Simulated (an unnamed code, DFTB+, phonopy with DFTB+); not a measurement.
# Sr3AsN (Pm-3m): cheap methods against DFT phonons, part 2 of 4

What does a cheap method lose on the vibrations of Sr3AsN (Pm-3m)?

unnamed code; DFT LDA, scalar-relativistic, plane waves, PAW (first level; the others are named where they enter).

So far. Step 2 (A probe with smearing): A gap of 0.34 eV opens on this mesh, so the crystal is taken as an insulator; the start stands at -3.3 GPa. Step 4 (Tight relaxation): The pressure is down to 0.003 GPa, small enough for phonons.

**5. Reference phonons by linear response**

Linear response needs no supercell and no finite shift, so it serves as the reference. The response to a field is asked too, for the Born charges and infrared strengths. Its interpolated bands hold the LO-TO term, so only solved modes are compared with the displaced cells.

input.yaml reads:

```yaml
crystal:
  lattice:
    - [4.9833284701, 0.0, 0.0]
    - [0.0, 4.9833284701, 0.0]
    - [0.0, 0.0, 4.9833284701]
  atoms:
    - { symbol: Sr, position: [0.0, 0.5, 0.5] }
    - { symbol: Sr, position: [0.5, 0.0, 0.5] }
    - { symbol: Sr, position: [0.5, 0.5, 0.0] }
    - { symbol: As, position: [0.0, 0.0, 0.0] }
    - { symbol: "N", position: [0.5, 0.5, 0.5] }
kpoints:
  mp_grid: { grid: [6, 6, 6] }
hamiltonian:
  xc: lda
scf:
  occupations: { method: fixed }
output:
  eigenvalues: true
phonons:
  method: dfpt
  dielectric: true
  rigid_motions: translations
  qmesh: [2, 2, 2]
  temperatures: { t_max: 1000, t_step: 50 }
  qpath:
    path:
      - [[0.0, 0.0, 0.0], [0.0, 0.5, 0.0], [0.5, 0.5, 0.0], [0.0, 0.0, 0.0], [0.5, 0.5, 0.5], [0.0, 0.5, 0.0]]
      - [[0.5, 0.5, 0.5], [0.5, 0.5, 0.0]]
    npoints: 12
```

On the command line:

```sh
dft run input.yaml --threads 2 --pin off --max-ram 5120MiB --backend cpu --events-out ev --progress --plain --runs-dir out
```

Numbers of over 12 decimals in the logs are rounded to 6 here.

The log of the run:

```text
[...]
Crystal: 5 atoms, lattice volume = 123.754 Å³
Basis set: ecut = 420 eV, 2469 PW (Γ), exchange–correlation on 72×72×72 points (8 copies of the dense FFT grid, shifted against one another)
Bands: 30, of which v1, the nominal top of the filled ones, is band 25 counted from 1 (24 counted from 0)
Symmetry: 48 space group operations
k-points: 80 of 216 (irreducible under 2 space group operations, time reversal used)
[...]
SCF iter   1: F=—  HF=-15485.455128 eV  |F-HF|=—  |Δ(HF+E_count)|=         —  Δρ=7.17e-3  dr2=6.70e-2  ethr=1.77e-3  ⟨swp⟩=5.6  Hψ=9589  notcnv=0  defer=177
[...]
SCF iter  10: F=-15485.442833 eV  HF=-15485.442833 eV  |F-HF|=5.46e-12  |Δ(HF+E_count)|=  1.27e-11  Δρ=5.80e-8  dr2=4.46e-12  ethr=1.00e-12  ⟨swp⟩=15.5  Hψ=17980  notcnv=0
SCF 1 converged in 10 iterations: F = -15485.442833 eV  dr2 = 4.46e-12
[...]
NSCF: frozen V_eff on 12 k-points
DFPT response loops at Γ: preconditioner auto → Resta (q_TF=auto, 2.346 Å⁻¹)  ε∞=14.7 (no band partly filled); β = 1.00, the filter's whole step (`scf.mixing.beta` (0.50) is not read by the response loops at its default; to damp them type it under 1.00, their step now; it binds the ground state too); Broyden in place of MSR1
── the response to a field inside a basis, on 10×10×10 k-points: an SCF that follows is theirs, and a resumed run solves both again ──
Bands: 26, of which v1, the nominal top of the filled ones, is band 25 counted from 1 (24 counted from 0)
k-points: 35
[...]
Eigensolver: Dense (35 Hₖ)
SCF iter   1: F=—  HF=-15485.434504 eV  |F-HF|=—  |Δ(HF+E_count)|=         —  Δρ=1.62e-4  dr2=2.20e-5  ethr=1.00e-1
[...]
SCF iter   5: F=-15485.434498 eV  HF=-15485.434498 eV  |F-HF|=1.17e-9  |Δ(HF+E_count)|=   4.79e-8  Δρ=3.64e-6  dr2=1.48e-8  ethr=6.10e-10
SCF 1 converged in 5 iterations: F = -15485.434498 eV  dr2 = 1.48e-8
[...]
WARN: field response: inside a basis, on 10×10×10 points, no mesh in reach settles it: take ε∞, Z* and everything formed from them with what they may err, as stated (eps_inf_uncertainty, zstar_uncertainty_e), and compare with field_mesh: kpoints on a denser kpoints.mp_grid
WARN: field response: ε∞ stands inside a basis, on 10×10×10 points; the force constants stand on the 6×6×6 k-mesh, whose period is 8.14 times the interband length at k = (0.0000, 0.0000, 0.0000), direct gap 0.279 eV, under 14: take them and everything formed from them as unconverged, and compare with a denser kpoints.mp_grid
[...]
DFPT response loops at q = (0, 0, -0.5) (fractional): preconditioner auto → Resta (q_TF=auto, 2.346 Å⁻¹)  ε∞=14.7 (no band partly filled); β = 1.00, the filter's whole step (`scf.mixing.beta` (0.50) is not read by the response loops at its default; to damp them type it under 1.00, their step now; it binds the ground state too); Broyden in place of MSR1
[...]
SCF converged after 10 iterations
Free energy (F): -15485.442833 eV
[...]
Internal energy: -15485.442833 eV  (E = F + TS)
E sigma→0 (E₀):  -15485.442833 eV
Fermi energy:    8.821658 eV
[...]
--- Band table (eV; the first three rows and the last of 80) ---
  k-point 0: bands = [... 21 lower, 7.9117, 8.8217, 8.8217, 8.8217, 9.1004, 9.1004, 9.3693, 10.0439, ... 1 higher]
  k-point 1: bands = [... 21 lower, 7.7892, 8.1490, 8.5838, 8.5838, 9.3552, 9.4821, 10.1571, 10.4609, ... 1 higher]
  k-point 2: bands = [... 21 lower, 7.5602, 7.5602, 8.3536, 8.3536, 10.0153, 10.1536, 10.4510, 11.7443, ... 1 higher]
  k-point 79: bands = [... 21 lower, 6.1033, 7.3396, 7.3396, 7.3396, 10.8883, 10.8883, 10.8883, 11.6552, ... 1 higher]
--- Phonons (Γ-DFPT): 4 representative perturbations + reference, on 80 of 216 k-points (Σ response iterations 12) ---
  k mesh reduced under 2 symmetry operations, with k and −k counted as one. Each operation leaves every solved perturbation unchanged. A smaller set is not considered because the run solves the response to a homogeneous field
  ASR residual: 1.142e-4 → 0.000e0 eV/Å²; symmetrization residual: 1.725e-6 eV/Å²
  ASR residual per site (eV/Å²): 1.14e-4 1.14e-4 1.14e-4 1.23e-5 3.78e-5
  Γ frequencies (cm⁻¹): 0.00 0.00 0.00 49.31 49.31 49.31 60.39 60.39 60.39 166.54 166.54 166.54 271.38 271.38 271.38
  ε∞ (high-frequency dielectric tensor):
       10.376920    -0.000000     0.000000
       -0.000000    10.376920     0.000000
        0.000000     0.000000    10.376920
  ε⁰ (static dielectric tensor: ions relaxed, cell fixed):
       65.123594    -0.000000     0.000000
       -0.000000    65.123594    -0.000000
        0.000000    -0.000000    65.123594
  ε⁰ − ε∞ (ionic part):
       54.746674    -0.000000     0.000000
       -0.000000    54.746674    -0.000000
        0.000000    -0.000000    54.746674
  softest optical mode at Γ: 49.31 cm⁻¹; the repairs (sum rule, projections) moved no ω² at Γ by more than (1.11 cm⁻¹)²
  Born effective charges Z* (e; rows j = field, columns β = displacement):
    site 0:
         2.72948    0.00000    0.00000
         0.00000    2.66360   -0.00000
         0.00000    0.00000    2.66360
    site 1:
         2.66360   -0.00000    0.00000
        -0.00000    2.72948   -0.00000
         0.00000    0.00000    2.66360
    site 2:
         2.66360    0.00000   -0.00000
        -0.00000    2.66360    0.00000
         0.00000    0.00000    2.72948
    site 3:
        -3.41376    0.00000    0.00000
        -0.00000   -3.41376   -0.00000
         0.00000    0.00000   -3.41376
    site 4:
        -4.64291   -0.00000    0.00000
        -0.00000   -4.64291   -0.00000
         0.00000    0.00000   -4.64291
  Z* charge neutrality: 2.186e-3 e pre-enforcement
  solved inside a basis spanned on kpoints, on 10×10×10 k-points transformed towards the longest dipole, which do not settle them: ε∞ is read to err by 7.9e-2, Z* by 9.6e-2 e (field_mesh: kpoints solves on kpoints); Z* is corrected for what the basis lacks
  optical modes at Γ without the LO–TO term, one row a degenerate level:
      ω (cm⁻¹)  modes    IR ((D/Å)²/amu)
         49.31      3             0.0000
         60.39      3            29.0635
        166.54      3             5.8305
        271.38      3            99.4821
  optical modes at Γ + LO–TO along q̂ = [1.0000, 0.0000, 0.0000]:
      ω (cm⁻¹)  modes    IR ((D/Å)²/amu)
         49.31      3             0.0000
         60.39      2            19.3757
        106.66      1             2.0368
        166.54      2             3.8870
        172.36      1             0.6831
        271.38      2            66.3214
        371.94      1            42.0721
  optical modes at Γ + LO–TO along q̂ = [0.0000, 1.0000, 0.0000]:
      ω (cm⁻¹)  modes    IR ((D/Å)²/amu)
         49.31      3             0.0000
         60.39      2            19.3757
        106.66      1             2.0368
        166.54      2             3.8870
        172.36      1             0.6831
        271.38      2            66.3214
        371.94      1            42.0721
  optical modes at Γ + LO–TO along q̂ = [0.0000, 0.0000, 1.0000]:
      ω (cm⁻¹)  modes    IR ((D/Å)²/amu)
         49.31      3             0.0000
         60.39      2            19.3757
        106.66      1             2.0368
        166.54      2             3.8870
        172.36      1             0.6831
        271.38      2            66.3214
        371.94      1            42.0721
--- Phonons (arbitrary-q DFPT): 4 irreducible q on the 2×2×2 mesh ---
  q = [0.0000, 0.0000, 0.0000] (star 1, of the zone-centre solve; hermiticity 2.70e-7, symmetrization 2.01e-7): -0.00 -0.00 0.00 49.31 49.31 49.31 60.39 60.39 60.39 166.54 166.54 166.54 271.38 271.38 271.38
  q = [0.0000, 0.0000, -0.5000] (star 3, 9 solved perturbations in 504 linear systems a pass and spin channel, the states on 64 of 216 k-point pairs; hermiticity 1.70e-7, symmetrization 8.22e-13): 40.47 40.47 63.34 72.87 72.87 78.63 78.63 106.23 121.28 159.00 159.00 197.65 297.90 297.90 453.63
[...]
sum rule: each row above includes the acoustic sum rule's correction from the zone centre's row sums; it moved no ω² by more than (0.86 cm⁻¹)²
  mesh force constants: q→R imaginary residual 4.48e-18; ASR residual 1.142e-4 → 0.000e0 eV/Å²; symmetrization residual 5.329e-15 eV/Å²
  interpolated dispersion: 75 rows × 15 modes
  density of states and harmonic sums: on the 14×14×14 q-mesh, interpolated from the force constants of a 2×2×2 supercell (with the dipole–dipole term)
  largest difference from the sums on the solved wave vectors: F 9.84e-2 eV, S 1.26e-4 and C_V 2.73e-5 eV/K
  zero-point energy: 0.141727 eV/cell   skipped modes (ω ≤ 0): 105, of them read as no rigid motion or as one in doubt: 102 (8.054e-1 modes/cell left out, lowest -50.36 cm⁻¹)   left out of the sums: 5.38e-2 of the cell's modes: C_V's classical limit lies that fraction below 3 k_B per atom; for a crystal, a wire or a layer, F and S can be off by more, and a phonons.interpolated_qmesh denser along its periods is the remedy for the sampling
```

It took 4 min on 2 threads of Intel Xeon Platinum 8488C (Sapphire Rapids), shared host; peak memory 1.5 GiB; 7.7 min of CPU time.

Worked out from the results:

```
sum-rule residual before enforcement                               : 1.14e-4 eV/Å²
miss of the charge sum rule                                        : 0.002186 e
estimated error of the dielectric tensor                           : 0.07892
estimated error of the Born charges                                : 0.09593 e
lowest frequency on the path                                       : -50.36 cm⁻¹
share of modes beyond 3i cm⁻¹ on the dense interpolated mesh       : 0.0551
highest optical zone-centre mode (no LO-TO term)                   : 271.4 cm⁻¹
lowest optical zone-centre mode                                    : 49.31 cm⁻¹
mean high-frequency dielectric constant                            : 10.38
largest Born charge in size (third of the trace)                   : 4.643 e
mean static dielectric constant                                    : 65.12
highest mode moved by the LO-TO term                               : 371.9 cm⁻¹
lowest mode on the q mesh (acoustic ones at the zone centre apart) : -50.36 cm⁻¹
```

Frequencies (cm⁻¹) at each irreducible wavevector; negative means imaginary. Frequencies by wavevector:

| q (fractions) | star | mode 1 | mode 2 | mode 3 | mode 4 | mode 13 | mode 14 | mode 15 |
| --- | --- | --- | --- | --- | --- | --- | --- | --- |
| 0 0 0 | 1 | 0 | 0 | 0 | 49.31 | 271.4 | 271.4 | 271.4 |
| 0 0 -0.5 | 3 | 40.47 | 40.47 | 63.34 | 72.87 | 297.9 | 297.9 | 453.6 |
| 0 -0.5 -0.5 | 3 | -50.36 | 67.9 | 67.9 | 75.9 | 312.2 | 423.9 | 423.9 |
| -0.5 -0.5 -0.5 | 1 | -48.41 | -48.41 | -48.41 | 82.31 | 440.1 | 440.1 | 440.1 |

No LO-TO term; unit eigenvectors of the mass-weighted matrix. Modes at Γ, with each element's share of the kinetic energy:

| mode | frequency (cm⁻¹) | symmetry | Sr % | As % | N % |
| --- | --- | --- | --- | --- | --- |
| 1 | 0.0 | T1u | 75 | 21 | 4 |
| 2 | 0.0 | T1u | 75 | 21 | 4 |
| 3 | 0.0 | T1u | 75 | 21 | 4 |
| 4 | 49.3 | T2u | 100 | 0 | 0 |
| 5 | 49.3 | T2u | 100 | 0 | 0 |
| 6 | 49.3 | T2u | 100 | 0 | 0 |
| 7 | 60.4 | T1u | 26 | 74 | 0 |
| 8 | 60.4 | T1u | 26 | 74 | 0 |
| 9 | 60.4 | T1u | 26 | 74 | 0 |
| 10 | 166.5 | T1u | 86 | 4 | 10 |
| 11 | 166.5 | T1u | 86 | 4 | 10 |
| 12 | 166.5 | T1u | 86 | 4 | 10 |
| 13 | 271.4 | T1u | 14 | 1 | 86 |
| 14 | 271.4 | T1u | 14 | 1 | 86 |
| 15 | 271.4 | T1u | 14 | 1 | 86 |

Displacements in mode 4 (49.3 cm⁻¹), the largest set to 1:
```
Sr1  0.00  1.00  0.16
Sr2 -0.17  0.00 -0.16
Sr3  0.17 -1.00  0.00
As4  0.00  0.00  0.00
N5   0.00  0.00  0.00
```

Displacements in mode 7 (60.4 cm⁻¹), the largest set to 1:
```
Sr1  0.00  0.15 -0.38
Sr2  0.00  0.05 -0.38
Sr3  0.00  0.15 -0.13
As4  0.00 -0.40  1.00
N5   0.00 -0.07  0.16
```

Transverse modes. Lines of the infrared spectrum (strongest = 100):

| position (cm⁻¹) | label | IR intensity ((D/Å)²/amu), degenerate modes summed, relative |
| --- | --- | --- |
| 49 | T2u | 0.0 |
| 60 | T1u | 29 |
| 166 | T1u | 5.9 |
| 271 | T1u | 100 |

The lowest mode on the 2×2×2 mesh, acoustic ones at Γ apart, is imaginary, 50i cm⁻¹.

**6. Displaced cells, DFTB+ GFN1-xTB**

Moving one atom of a 2×2×2 supercell by 0.01 Å and reading all forces gives a row of force constants; symmetry keeps the number of cells small. Extended tight binding keeps a minimal basis and fitted matrix elements, to save cost against DFT; its parameters were fitted to molecules.

This step: GFN1-xTB tight binding, periodic (DFTB+ 25.1).

forces.py reads:

```python
import os
import numpy as np
from ase.io import read, write
from ase.units import Rydberg
from ase.calculators.dftb import Dftb
from glob import glob

def calculator(label):
    return Dftb(label=label, directory=label, kpts={'size': (3, 3, 3), 'gamma': True}, Hamiltonian_='xTB', Hamiltonian_Method='GFN1-xTB', Hamiltonian_SCCTolerance=1e-8, Hamiltonian_MaxSCCIterations=200, Hamiltonian_Filling='Fermi { Temperature [K] = 300 }', Hamiltonian_Mixer='Broyden { MixingParameter = 0.1 }')

forces = []
for name in sorted(glob('POSCAR-*')):
    atoms = read(name, format='vasp')
    atoms.calc = calculator(name.replace('POSCAR', 'disp'))
    forces.append(atoms.get_forces())
    print(name, 'energy', round(atoms.get_potential_energy(), 6), 'eV  largest force', round(float(abs(forces[-1]).max()), 5), 'eV/A', flush=True)
np.save('forces.npy', np.array(forces))
```

POSCAR reads:

```
Sr As N 
 1.0000000000000000
     4.9833284701000000    0.0000000000000000    0.0000000000000000
     0.0000000000000000    4.9833284701000000    0.0000000000000000
     0.0000000000000000    0.0000000000000000    4.9833284701000000
 Sr  As  N  
   3   1   1
Direct
  0.0000000000000000  0.4999999999999999  0.4999999999999999
  0.4999999999999999  0.0000000000000000  0.4999999999999999
  0.4999999999999999  0.4999999999999999  0.0000000000000000
  0.0000000000000000  0.0000000000000000  0.0000000000000000
  0.4999999999999999  0.4999999999999999  0.4999999999999999
```

displace.py reads:

```python
import phonopy
from phonopy.interface.calculator import read_crystal_structure, write_supercells_with_displacements
cell, info = read_crystal_structure('POSCAR', interface_mode='vasp')
ph = phonopy.Phonopy(cell, supercell_matrix=[2, 2, 2], primitive_matrix='P')
ph.generate_displacements(distance=0.01)
write_supercells_with_displacements('vasp', ph.supercell, ph.supercells_with_displacements)
ph.save('phonopy_disp.yaml')
print(len(ph.supercells_with_displacements), 'displaced supercells of', len(ph.supercell), 'atoms')
```

On the command line:

```sh
python displace.py
OMP_NUM_THREADS=2 python forces.py
```

The log of the run:

```text
POSCAR-001 energy -1593.448309 eV  largest force 0.07735 eV/A
POSCAR-002 energy -1593.448616 eV  largest force 0.01504 eV/A
POSCAR-003 energy -1593.448445 eV  largest force 0.04925 eV/A
```

The largest force components lie between 0.015 and 0.077 eV/Å.

(Part 2 of 4 ends here.)

[Host names and launcher messages were left out of these logs when they were recorded.]

[Logs are printed without paths, hosts, clocks, repeated set-up lines and the standing remarks that a program may print on its own settings, such as how far it seeks lower states.]

[Hosts, paths, dates, database ids (printed as entryN), source tags and the programs' standing remarks are cut or masked in the printed files.]
